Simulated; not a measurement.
# The substitutional impurity Bi_Ga in GaN (P6_3mc) at charge −1, part 2 of 2

One charge state (−1) of a substitutional impurity in GaN (P6_3mc), run in a cell of 72 host atoms with 1 Ga taken out and 1 Bi put in.

Plane-wave PAW DFT, r2SCAN; relaxation and single points of a defect supercell at fixed charge in a uniform background.

So far: The starting structure; Relaxation, r2SCAN.

## (3) Single point

Level of this step: plane-wave PAW DFT, r2SCAN; single point of a charged defect supercell on the structure relaxed with r2SCAN; PAW set soft_1.

The relaxed structure is kept and the sampling changed to a 2×2×2 shifted mesh. This run also reports how far each state near the gap is spread, and the spin density at the nuclei.

The sampling is now a 2×2×2 shifted mesh.

Contents of qm1_M1.point/input.yaml:

```yaml
crystal:
  checkpoint: "../qm1_M1.relax.run"
  host: checkpoint
total_charge: -1
basis:
  ecutwfc: 500
  xc_grid: 2
hamiltonian:
  xc: r2scan
  pseudopotentials: { kind: paw, paw: { folder: soft_1 } }
kpoints:
  mp_grid: { grid: [2, 2, 2], shift: [0.5, 0.5, 0.5] }
magnetization:
  spin_polarized: true
  initial_magnetization: 1
  spin_locking: { lock_magnetization: hard }
scf:
  occupations: { method: fermi_dirac, width: 0.01 }
  max_iter: 60
output:
  forces: true
  eigenvalues: true
  charged_corrections:
    epsilon: [5.83, 5.83, 6.02]
    static_epsilon: [10.1, 10.1, 11.19]
    defect_position: [0.444444, 0.555556, 0.499553]
  eigenstates: { localisation: true }
  populations: true
  efg: {}
  band_densities: [{ bands: [v1, v1] }, { bands: [c1, c1] }]
  write_density: true
  write_potential: true
  volumetric_format: npy
checkpoint:
  read: "../qm1_M1.relax.run"
  write: "../qm1_M1.point.run"
  compress: false
  write_wavefunctions: false
  write_every: 100000
```

Run with:

```sh
$ dft run input.yaml --threads 8 --pin off --max-ram 15073MiB --backend cpu --events-out ev --progress --plain --runs-dir out
```

Numbers of over 12 decimals in the logs are rounded to 6 here.

Output:

```text
[...]
crystal.checkpoint: the structure is that of <dir>, a `relax` run, at its step 11: its result, under r2scan at a charge of -1 e; 72 atoms read, 0 with a starting moment; crystal.structure_sha256 for this input is
Bi: output.efg is read without spin–orbit coupling, which moves field gradients at and beside such atoms by some per cent and up to a factor of two; PAW files take it under magnetization.noncollinear and magnetization.spin_orbit
[...]
Crystal: 72 atoms, lattice volume = 818.845 Å³
Basis set: ecut = 500 eV, 20899 PW (Γ), exchange–correlation on 144×144×160 points (8 copies of the dense FFT grid, shifted against one another)
Bands: 398, of which v1, the nominal top of the filled ones, is band 326 counted from 1 (325 counted from 0)
Symmetry: 1 space group operations
[...]
k-points: 4 of 8 (time reversal used)
[...]
Stability of the state it starts from, as read at its close in the collinear treatment: not read, because the mixer in use, unlike msr1, does not test its closes by its own steps (another_mixer); its run was given moments
Starting moments: Σ|m| = 1 μB on 72 of 72 sites; this step starts from the density that it was given
[...]
SCF iter  13: F=-158954.493451 eV  HF=-158954.493451 eV  |F-HF|=1.46e-9  |Δ(HF+E_count)|=   4.40e-8  Δρ=8.02e-7 (↑8.02e-7 ↓7.90e-7)  dr2=1.19e-8  dr2_τ=9.77e-11  dr2_m=4.81e-10  M=1.000 μB ∫|m|=1.094 μB  ethr=1.54e-11  ⟨swp⟩=8.6  Hψ=18931  notcnv=0
SCF 1 converged in 13 iterations: F = -158954.493451 eV  dr2 = 1.19e-8
[...]
this state was not tested for a lower state beside it, because the mixer in use, unlike msr1, does not test its closes by its own steps (another_mixer; see scf.mixing.algorithm and scf.lower_state_search)
SCF converged after 13 iterations
Magnetization: 1.0000 μB (326.0000 up, 325.0000 down)
Absolute magnetization: 1.0949 μB (∫|ρ↑−ρ↓|, with the PAW one-centre terms)
[...]
Per-site moments (μB) at R_I (Å): [(0.000358231, 0.798028), (0.000324275, 0.789711), (0.00780158, 0.799609), [... 69 left out ...]
Free energy (F): -158954.493451 eV
[...]
Internal energy: -158954.492616 eV  (E = F + TS)
E sigma→0 (E₀):  -158954.493033 eV
Entropy (-TS):   -0.000835 eV (-0.012 meV/atom)
Fermi energy:    13.004299 (↑ 13.006831, ↓ 12.114671) eV
[...]
--- Forces (eV/Å), atoms counted from 1 ---
  atom   1  Ga    -0.00777706     0.01356085    -0.03468324
  atom   2  Ga    -0.18414869    -0.14055864    -0.07290408
  [... 7 atoms left out ...]
  atom  10  Ga     0.00321014     0.00260967     0.04303282
  atom  11  N      0.02888435    -0.15090928     0.00357260
  [... 22 atoms left out ...]
  atom  34  Bi     0.02926530     0.44656498    -0.13587414
  atom  35  N     -0.08993772    -0.09063635     0.03894896
  [... 4 atoms left out ...]
  atom  40  N     -0.00409536    -0.04000686    -0.02141742
  [... 1 atom left out ...]
  atom  42  Ga    -0.03608375     0.00776337     0.02982371
  atom  43  N      0.05463397    -0.21311046     0.19405098
  [... 14 atoms left out ...]
  atom  58  Ga     0.00103908     0.03070700     0.06458774
  [... 7 atoms left out ...]
  atom  66  Ga     0.08132283     0.06982382    -0.00138986
  [... 6 atoms left out ...]
  max |Σ_I F_I| component: 3.16e-3 eV/Å
--- PAW observables at the nuclei: V_zz in 10²¹ V/m², potentials from the cell's mean, atoms counted from 1 ---
  [... 2 lines on atoms farther from the defect left out ...]
  atom   2  Ga V_zz =    -2.941498   η = 0.7823   by run symmetry: allowed
            electrostatic potential = -4135.701873 V   contact ρ = 191345.120771 e/Å³   contact ρ_s (e/Å³): all electrons -0.062728, valence -0.061727
  [... 14 lines on atoms farther from the defect left out ...]
  atom  10  Ga V_zz =    +3.336162   η = 0.5708   by run symmetry: allowed
[...]
atom  11  N  V_zz =    -2.492920   η = 0.0394   by run symmetry: allowed
[...]
atom  34  Bi V_zz =   -67.498022   η = 0.1819   by run symmetry: allowed
[...]
atom  35  N  V_zz =    -1.743246   η = 0.6605   by run symmetry: allowed
[...]
atom  40  N  V_zz =    -3.930756   η = 0.2374   by run symmetry: allowed
[...]
atom  42  Ga V_zz =    +3.101072   η = 0.5094   by run symmetry: allowed
[...]
atom  43  N  V_zz =    -1.525083   η = 0.3685   by run symmetry: allowed
[...]
atom  58  Ga V_zz =    -2.819139   η = 0.9292   by run symmetry: allowed
[...]
atom  66  Ga V_zz =    +2.368081   η = 0.9736   by run symmetry: allowed
[...]
F Makov-Payne    = n/a  (the rows are of the electrons' constant alone; dft place-levels tells what screens the charge)
[...]
--- Band table (eV; the first three rows and the last of 8) ---
[...]
[... further k-points left out ...]
--- Löwdin populations: 72 sites ---
  site symbol       q [e]    m [muB]
     0     Ga     12.1584     0.0016
     1     Ga     12.1890     0.0061
  [... 7 atoms left out ...]
     9     Ga     12.1810     0.0012
    10      N      5.8710     0.1284
  [... 22 atoms left out ...]
    33     Bi     13.8885     0.3428
    34      N      5.8605     0.0348
  [... 4 atoms left out ...]
    39      N      5.8808     0.0186
  [... 1 atom left out ...]
    41     Ga     12.1821     0.0046
    42      N      5.8588     0.0727
  [... 14 atoms left out ...]
    57     Ga     12.2008     0.0265
  [... 7 atoms left out ...]
    65     Ga     12.1983     0.0249
  [... 6 atoms left out ...]
  spilling = 0.001910 (of n_electrons = 651.000000)
--- Band densities, each state counted as filled ---
  window                                       electrons  max residual (eV)  cut levels
  bands: [v1, v1]                    1.000000 + 1.000000             2.6e-4           0
  bands: [c1, c1]                    1.000000 + 1.000000             2.4e-4           0
```

Elapsed: 4.2 min, on 8 threads of Arm Neoverse V2, shared host; peak memory 9.9 GiB; 33 min of CPU time.

In the SCF lines HF is the Harris–Foulkes energy and dr2 the Hartree energy of the density residual, in eV; the loop may stop once dr2 is under the threshold and the program's other checks hold. Hψ counts applications of the Hamiltonian.

Under r2SCAN at a 2×2×2 shifted mesh the largest force component on this structure is 0.45 eV/Å, so it isn't at rest in these settings.

From eigenstates.tsv, first k-point; energies on the run's zero. The participation number counts the atoms that a state is spread over, of 72; bands count from 0.

```
spin  band  energy (eV)  occupation  participation  largest share on  share
down   319        9.164        1.00           44.8               N39   0.04
down   320        9.198        1.00           33.5               N11   0.07
down   321        9.235        1.00           43.7               N51   0.04
down   322        9.422        1.00           46.3               N15   0.04
down   323        9.487        1.00           41.2               N59   0.05
down   324       11.178        1.00            7.1               N40   0.26
down   325       13.429        0.00           26.6              Bi34   0.14
down   326       13.912        0.00           27.8              Bi34   0.14
down   327       13.966        0.00           20.2              Bi34   0.18
down   328       14.502        0.00           53.5              Bi34   0.06
down   329       14.557        0.00           56.2              Bi34   0.06
  up   320        9.165        1.00           34.8               N47   0.06
  up   321        9.211        1.00           44.5               N15   0.04
  up   322        9.402        1.00           46.7               N15   0.04
  up   323        9.462        1.00           43.7               N59   0.05
  up   324       11.015        1.00            6.9               N40   0.27
  up   325       12.836        1.00            9.9              Bi34   0.27
  up   326       13.743        0.00           36.8              Bi34   0.11
  up   327       13.817        0.00           24.4              Bi34   0.15
  up   328       14.427        0.00           41.5              Bi34   0.10
  up   329       14.517        0.00           63.6              Bi34   0.04
  up   330       14.692        0.00           46.2              Bi34   0.08
```

Under r2SCAN at the first k-point of a 2×2×2 shifted mesh, the highest filled state is spin up, spread over 10 of 72 atoms, and the lowest empty one, 0.59 eV above it, is spin down, spread over 27 of 72 atoms.

Valence electrons by atom (Löwdin), nearest atoms first, with the excess over far atoms of the same element, which can also hold differences between inequivalent host sites (the log counts sites from 0):

```csv
atom,distance from the centre (Å),electrons,excess
Bi34,0.25,13.889,-
N43,2.19,5.859,0.029
N11,2.21,5.871,0.041
N35,2.32,5.860,0.030
N40,2.56,5.881,0.051
Ga66,3.14,12.198,0.040
Ga2,3.16,12.189,0.031
Ga42,3.20,12.182,0.024
```

The largest moments in the atoms' spheres: N11 0.10, Bi34 0.06, N43 0.06, N35 0.03, N40 0.02, N72 0.02 μB.

Isotropic hyperfine couplings from the contact spin densities (Fermi contact term with core polarisation, no dipolar part), the largest:

| atom | isotope | distance from the centre (Å) | contact spin density (e/Å³) | A (MHz) |
| --- | --- | --- | --- | --- |
| Bi34 | 209Bi | 0.25 | -13.7 | -1479.4 |
| Ga53 | 69Ga | 5.50 | 0.813 | 129.6 |
| Ga61 | 69Ga | 5.50 | 0.745 | 118.8 |
| Ga18 | 69Ga | 5.50 | 0.397 | 63.3 |
| N11 | 14N | 2.21 | 1.29 | 61.9 |
| Ga41 | 69Ga | 3.26 | 0.371 | 59.1 |
| Ga65 | 69Ga | 4.50 | 0.305 | 48.7 |
| Ga9 | 69Ga | 3.26 | 0.286 | 45.6 |
| N43 | 14N | 2.19 | 0.834 | 39.9 |
| Ga13 | 69Ga | 3.29 | 0.219 | 34.8 |

Spin density in the ac plane at fractional y = 0.556, through the centre, with atoms of Ga and N and Bi within 0.45 Å of it.

Ten even steps from '0' (-0.26 × 1e-2 e/Å³) to '9' (4.01 × 1e-2 e/Å³), each cell a mean:
```
000000000000000000000000000
000000000000000000000000000
000000000000000000000000000
000000000000000000000000000
000000000110011000000001110
000000000134462000000001111
001100000011020000012000111
001100000000000111027610000
001000011110002332013410000
000000012320002675200000000
000000012431351797310000000
000000000333692685211210000
000000000021111431001110000
000000010001001110000000000
000110000000000000000000000
000010000000000000000000000
000000000000000000000000000
000000000000000000000000000
012310000000000000000000000
001210000000100000000110000
001100000000000000000000000
000000000000000000000000000
000000000000000000000000000
000000000000000000000000000
```
Columns run along a (9.5 Å), rows up along c (10.4 Å). Atoms in or near the plane, at fractional coordinates: Ga at (0.11, 0.50), N at (0.11, 0.19), Ga at (0.11, 0.00), N at (0.11, 0.69), Bi at (0.46, 0.52), N at (0.44, 0.18), Ga at (0.44, 0.99), N at (0.44, 0.75), Ga at (0.78, 0.50), N at (0.78, 0.19), Ga at (0.78, 0.00), N at (0.78, 0.69).

Electrostatic potential energy in the ac plane at fractional y = 0.556, through the centre, with atoms of Ga and N and Bi within 0.45 Å of it. With pseudopotentials it is smooth inside the atoms' cores, unlike the true potential.

Ten even steps from '_' (-38 eV) to '@' (37 eV), each cell a mean:
```
++**@@@@##++******++**@@@@%%++******++++%%@@%%++++****
**++++++++++********++****++++********++++++++++******
**********************++++****************************
******************************************************
************++++++****==--++****++++**************++++
++**++++****++++++**==____..++++++++++**++++****++++++
**==..__::++++++++**==..__::++**++++**==..__::++++++++
**==____..++**********++==++**********==____..++******
**++--::==************++++++**********++--::==********
****++++++**********==--::::==++********++++++********
++++**##++++******++::______..==****++++**##**++******
++##@@@@%%++******++..________--****++**@@@@@@++++****
++**@@@@##++******++--______::==****++**@@@@%%++******
**++++**++++********++==----++********++++**++++******
******++**********************************++**********
******************************************************
**************++**********************************++++
++**++++****++++++******++****++++++******++****++++++
**==....--++++++++**++::..--++++++++**++::__::++++++++
**--____::++********==____..++********==____..++******
**++--::==**********++--::==**********++--::==********
**++++++++************++++++************++++++********
++++####**++********++****++++********++**##**++******
++##@@@@%%++******++**@@@@%%++******++**@@@@@@++++****
```
Columns run along a (9.5 Å; values clipped at the 3rd and 97th percentile), rows up along c (10.4 Å). Atoms in or near the plane, at fractional coordinates: Ga at (0.11, 0.50), N at (0.11, 0.19), Ga at (0.11, 0.00), N at (0.11, 0.69), Bi at (0.46, 0.52), N at (0.44, 0.18), Ga at (0.44, 0.99), N at (0.44, 0.75), Ga at (0.78, 0.50), N at (0.78, 0.19), Ga at (0.78, 0.00), N at (0.78, 0.69).

Valence density in the ac plane at fractional y = 0.556, through the centre, with atoms of Ga and N and Bi within 0.45 Å of it. It is the smooth field of the valence electrons, not physical close to the nuclei.

Values in e/Å³, 13 rows by 16 columns, each cell a mean:
```
 1  6  4  0  0  0  4 12  1  0  0  1  8  2  0  0
 0  0  0  0  0  0  0  0  0  0  0  0  0  0  0  0
 0  0  0  0  0  0  1  2  1  0  0  0  0  0  0  0
 1  2  2  1  0  0  2  3  1  0  0  1  3  2  0  0
 0  2  2  0  0  0  0  1  0  0  0  1  2  1  0  0
 0  2  1  0  0  0  2  4  2  0  0  0  2  1  0  0
 1 17 12  0  0  0  3  6  3  0  0  2 22  5  0  0
 0  1  1  0  0  0  0  1  0  0  0  0  1  0  0  0
 0  0  0  0  0  0  0  0  0  0  0  0  0  0  0  0
 0  1  1  0  0  0  1  1  0  0  0  0  1  1  0  0
 1  3  3  1  0  0  2  3  1  0  0  1  3  2  0  0
 0  1  1  0  0  0  1  1  0  0  0  0  1  1  0  0
 1 13  8  0  0  0  4 12  1  0  0  1 16  4  0  0
```
Columns run along a (9.5 Å), rows up along c (10.4 Å). Atoms in or near the plane, at fractional coordinates: Ga at (0.11, 0.50), N at (0.11, 0.19), Ga at (0.11, 0.00), N at (0.11, 0.69), Bi at (0.46, 0.52), N at (0.44, 0.18), Ga at (0.44, 0.99), N at (0.44, 0.75), Ga at (0.78, 0.50), N at (0.78, 0.19), Ga at (0.78, 0.00), N at (0.78, 0.69).

From the caveats of place-levels on the r2SCAN run of this state at a 2×2×2 shifted mesh, each cut to its opening words:

- charge −1 (1 μB): it parts from the run at its places by a charge that spreads by about 1.8 Å along one vector (1.4 Å or more is wide), by its potential at epsilon [5.83, 5.83, [...]
- charge −1 (1 μB): a band-filling correction moves a carrier to the host's band edge, which changes its energy by -0.965 eV
- charge −1 (1 μB): its alignment with the host at atomic sites is doubtful: the mean over the far sites moves by +0.0510 eV from their farther parts to their nearer, more than [...]
- charge −1 (1 μB): its displacements don't fall off away from the defect: farther atoms stand 0.028 Å off the host's places
- charge −1 (1 μB): flagged: stability check not made

## (4) Outcome

* charge: −1
* total moment: 1.00 μB, locked in the input
* energy gained in the first finished relaxation of this state as set up: 6.15 eV, from the randomly displaced start
* largest displacement from the ideal sites: 0.61 Å
* neighbours of Bi34: N 2.25, N 2.33, N 2.38, N 2.38, Ga 3.07, Ga 3.07, Ga 3.10 Å
* move of Bi34 off its site: 0.24 Å
* highest filled state at the first k-point: spin up, spread over 10 of 72 atoms
* lowest empty state at the first k-point: 0.59 eV above it, spin down, spread over 27 of 72 atoms

In words: At charge −1 the cell relaxes by 6.15 eV from its start (a figure that depends in part on that start) in its first finished relaxation; after the last one (r2SCAN) atoms stand up to 0.61 Å from the ideal sites; at the first k-point the highest filled state is spread over 10 of 72 atoms and the lowest empty one lies 0.59 eV above it. place-levels (r2SCAN) holds charge −1 at 1 μB, and puts (0/−1) at 2.81 eV (with band filling) above the valence top, with a gap of 2.35 eV. The energy fell by 6.154 eV from the randomly displaced start; against the sites as typed, N40 ends farthest off, by 0.61 Å, once the mean shift is taken out. Against a neutral run at the same places, place-levels reads the difference in charge as wide (1.80 Å where it is widest against the cell, wide from 1.43 Å); the carrier so read can be that of either run. Under r2SCAN at a 2×2×2 shifted mesh, the place-levels run that reads this state adds a band-filling term of -0.96 eV, which it does where it finds carriers beyond a band edge of the host. Under r2SCAN the spin or a carrier reads as spread out; as far as it is, those hyperfine couplings shrink as the cell grows and aren't those of a centre alone. Limits: r2SCAN makes the gap too small and tends to spread out bound carriers; spin–orbit coupling, which can matter with heavy atoms, is left out; force components of up to 0.45 eV/Å remain in a run at the final settings.

[Logs are printed without paths, hosts, clocks, repeated set-up lines and the standing remarks that a program may print on its own settings, such as how far it seeks lower states.]

[Hosts, paths, dates, database ids (printed as entryN), source tags and the programs' standing remarks are cut or masked in the printed files.]

[A defect's name tells the site on which it was built; relaxed atoms can leave that site.]

[For some hosts the program warned that the k-mesh of the response run may be too coarse for force constants and the static dielectric constant; such warnings are not shown here.]
